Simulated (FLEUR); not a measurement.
# Magnetic state of MnAs from several starts, part 2 of 2

Does MnAs prefer parallel or opposed moments?

FLEUR MaX-R8.1; PBE; all-electron FLAPW, Dirac cores, scalar-relativistic bands.

So far, largest spin moment in the muffin-tin sphere (μB): step 2 (order 1, typed as ferro ++) 3.35; step 3 (run 2 (antiferro +-)) 3.17; step 4 (order 3, typed as antiferro q=(0,0,1/2) +-+-) 3.24; step 5 (start 4: antiferro q=(0,1/2,0) +-+-) 3.13; step 6 (start 5: antiferro q=(0,1/2,0) +--+) 3.31.

The database entry behind the starting cell differs from later determinations by our own check (0.1 to 0.3 % short, probably kX units), so it need not match the best structure at ambient conditions.

## (7) Start 6: no spin polarisation

Without spin polarisation no moment can form, so the difference from the other runs is what forming moments gains.

The k list default-1 (kpts.xml, not shown) is a Γ-centred 10×10×6 mesh.

inp.xml reads:

```
<?xml version="1.0" encoding="UTF-8" standalone="no"?>
<fleurInput fleurInputVersion="0.39">
   <comment>
      MnAs
   </comment>
   <calculationSetup>
      <cutoffs Kmax="3.6" Gmax="10.8" GmaxXC="10.8" numbands="0"/>
      <scfLoop itmax="90" minDistance="0.00002" maxIterBroyd="15" imix="Anderson" alpha="0.05" precondParam="0.0" spinf="2.0" sdNocoIR="T"/>
      <coreElectrons ctail="T" frcor="F" kcrel="0" coretail_lmax="0"/>
      <xcFunctional name="pbe" relativisticCorrections="F"/>
      <magnetism jspins="1"/>
      <soc l_soc="F" theta="0.0" phi="0.0" spav="F"/>
      <expertModes spex="0" secvar="F"/>
      <geometryOptimization l_f="F" forcealpha="1.0" forcemix="BFGS" epsdisp="0.00001" epsforce="0.00001"/>
      <ldaU l_linMix="F" mixParam="0.05" spinf="1.0"/>
   </calculationSetup>
   <cell>
      <bzIntegration valenceElectrons="60.0" mode="hist" fermiSmearingEnergy="0.00183747">
         <kPointListSelection listName="default-1"/>
         <xi:include xmlns:xi="http://www.w3.org/2001/XInclude" href="kpts.xml"> </xi:include>
      </bzIntegration>
      <xi:include xmlns:xi="http://www.w3.org/2001/XInclude" href="sym.xml"> </xi:include>
      <bulkLattice scale="1.0">
         <bravaisMatrix>
            <row-1>    7.0108839222282047     0.0000000000188973     0.0000000000000000</row-1>
            <row-2>   -3.5054419611141023     6.0716035796279417     0.0000000000000000</row-2>
            <row-3>    0.0000000000000000     0.0000000000000000    10.7544313750985996</row-3>
         </bravaisMatrix>
      </bulkLattice>
   </cell>
   <atomSpecies>
      <species name="Manganese (Mn)" element="Mn" atomicNumber="25">
         <mtSphere radius="2.37" gridPoints="783" logIncrement="0.016"/>
         <atomicCutoffs lmax="8" lnonsphr="6"/>
         <electronConfig flipSpins="F">
            <coreConfig>(1s1/2) (2s1/2) (2p1/2) (2p3/2)</coreConfig>
            <valenceConfig>(3s1/2) (3p1/2) (3p3/2) (4s1/2) (3d3/2) (3d5/2)</valenceConfig>
            <stateOccupation state="(3d3/2)" spinUp="1.000000" spinDown="1.000000"/>
            <stateOccupation state="(3d5/2)" spinUp="1.500000" spinDown="1.500000"/>
         </electronConfig>
         <energyParameters s="4" p="4" d="3" f="4"/>
         <lo type="SCLO" l="0" n="3" eDeriv="0"/>
         <lo type="SCLO" l="1" n="3" eDeriv="0"/>
      </species>
      <species name="Arsenic (As)" element="As" atomicNumber="33">
         <mtSphere radius="2.37" gridPoints="783" logIncrement="0.016"/>
         <atomicCutoffs lmax="8" lnonsphr="6"/>
         <electronConfig flipSpins="F">
            <coreConfig>(1s1/2) (2s1/2) (2p1/2) (2p3/2) (3s1/2) (3p1/2) (3p3/2)</coreConfig>
            <valenceConfig>(4s1/2) (3d3/2) (3d5/2) (4p1/2) (4p3/2)</valenceConfig>
            <stateOccupation state="(4p1/2)" spinUp="0.500000" spinDown="0.500000"/>
            <stateOccupation state="(4p3/2)" spinUp="1.000000" spinDown="1.000000"/>
         </electronConfig>
         <energyParameters s="4" p="4" d="3" f="4"/>
      </species>
   </atomSpecies>
   <atomGroups>
      <atomGroup species="Manganese (Mn)">
         <relPos label="                   1">.0000000000 .0000000000 .0000000000</relPos>
         <relPos label="                   2">.0000000000 .0000000000 1.000/2.000</relPos>
         <force calculate="T" relaxXYZ="TTT"/>
      </atomGroup>
      <atomGroup species="Arsenic (As)">
         <relPos label="                   3">1.000/3.000 -1.000/3.000 1.000/4.000</relPos>
         <relPos label="                   4">-1.000/3.000 1.000/3.000 -1.000/4.000</relPos>
         <force calculate="T" relaxXYZ="TTT"/>
      </atomGroup>
   </atomGroups>
   <output dos="F" band="F" slice="F">
      <bandDOS minEnergy="-.5*Htr" maxEnergy="0.5*Htr" sigma="0.015" storeEVData="T"/>
      <plotting iplot="0" polar="F">
         <plot TwoD="T" vec1="  1.0  0.0  0.0" vec2="  0.0  1.0  0.0" vec3="  0.0  0.0  1.0" zero="  0.0  0.0  0.0" file="plot"/>
      </plotting>
      <moessbauerParams electricFieldGradient="F" isomerShift="F" coreHyperfine="F" valenceHyperfine="F"/>
   </output>
</fleurInput>
```

crystal.txt reads:

```
MnAs
&input film=F cartesian=F /
3.70999999998  0.00000000001  0.00000000000
-1.85499999999  3.21295424802  0.00000000000
0.00000000000  0.00000000000  5.69100000000
1.8897261246
1.0 1.0 1.0

4
25 0.00000000000  0.00000000000  0.00000000000
25 0.00000000000  0.00000000000  0.50000000000
33 0.33333333333  0.66666666667  0.25000000000
33 0.66666666667  0.33333333333  0.75000000000

&kpt div1=10 div2=10 div3=6 gamma=T /
```

Started as:

```
$ OMP_NUM_THREADS=1 inpgen -f crystal.txt > inpgen.log  # inp.xml is then edited as shown
$ OMP_NUM_THREADS=1 mpirun -n 4 fleur_MPI > fleur.log
```

This step gave:

```
free energy                                                       : -186110.4340 eV
program's band gap on this mesh (in a metal only a level spacing) : 6.49e-6 eV
final state                                                       : non-magnetic (no spin polarisation)
```

It lies 913 meV a seeded atom over the first start.

## (8) Ranking

Free energies are divided by the number of seeded atoms, so that cells of unlike size compare. Wavevectors q in the names are fractions of the primitive cell's reciprocal vectors.

Orders:

| start | final state | typed order kept | energy over the lowest (meV a seeded atom) | largest sphere moment (μB) | net moment (μB a primitive cell) | mesh matched |
| --- | --- | --- | --- | --- | --- | --- |
| ferro ++ | ferromagnetic, with opposed induced moments | yes | 0 | 3.352 | 6.556 | yes |
| antiferro +- | antiferromagnetic | yes | 116.1 | 3.174 | 0 | yes |
| antiferro q=(0,0,1/2) +-+- | antiferromagnetic | yes | 41.15 | 3.242 | 0 | yes |
| antiferro q=(0,1/2,0) +-+- | antiferromagnetic | yes | 91.13 | 3.131 | 0 | yes |
| antiferro q=(0,1/2,0) +--+ | antiferromagnetic | yes | 94.23 | 3.309 | 0 | yes |
| no spin polarisation | non-magnetic | - | 913.2 | 0 | 0 | yes |

## (9) Outcome

```json
{
 "lowest state found": "ferromagnetic (typed ferro ++)",
 "largest site spin moment": "3.35 μB",
 "next finished state": "antiferromagnetic, 41.2 meV a seeded atom higher",
 "energy gained by spin polarisation": "913 meV a seeded atom"
}
```

The lowest state found is ferromagnetic, reached from the start ferro ++, with moments up to 3.35 μB. The next finished state costs 41 meV a seeded atom. Forming the largest moments gains far more than ordering them, so they should outlast the ordering temperature. Only 6 starts were tried; other patterns of signs, canted and longer-period orders were not. A measured saturation moment is set beside the net spin moment of the cell, divided by the number of magnetic atoms; the orbital part is not in it.

Comparison with the measured values:

```
        quantity  measured            PBE
moment (Mn) (μB)       3.4  3.28 (-3.6 %)
```

Measured values from arxiv:2408.07781 (2024).

Verdict: The moment is off by -3.6 %. No cell relaxation is part of this session.

[Logs and program files are shortened in this print: banners, set-up blocks, solver, clock and traceback lines can be left out without a mark of their own.]

[Logs are printed without paths, hosts, clocks, repeated set-up lines and the standing remarks that a program may print on its own settings, such as how far it seeks lower states.]

[Hosts, paths, dates, database ids (printed as entryN), source tags and the programs' standing remarks are cut or masked in the printed files.]

[Where a cell is said to come from a database of computed structures, the database is the Materials Project.]
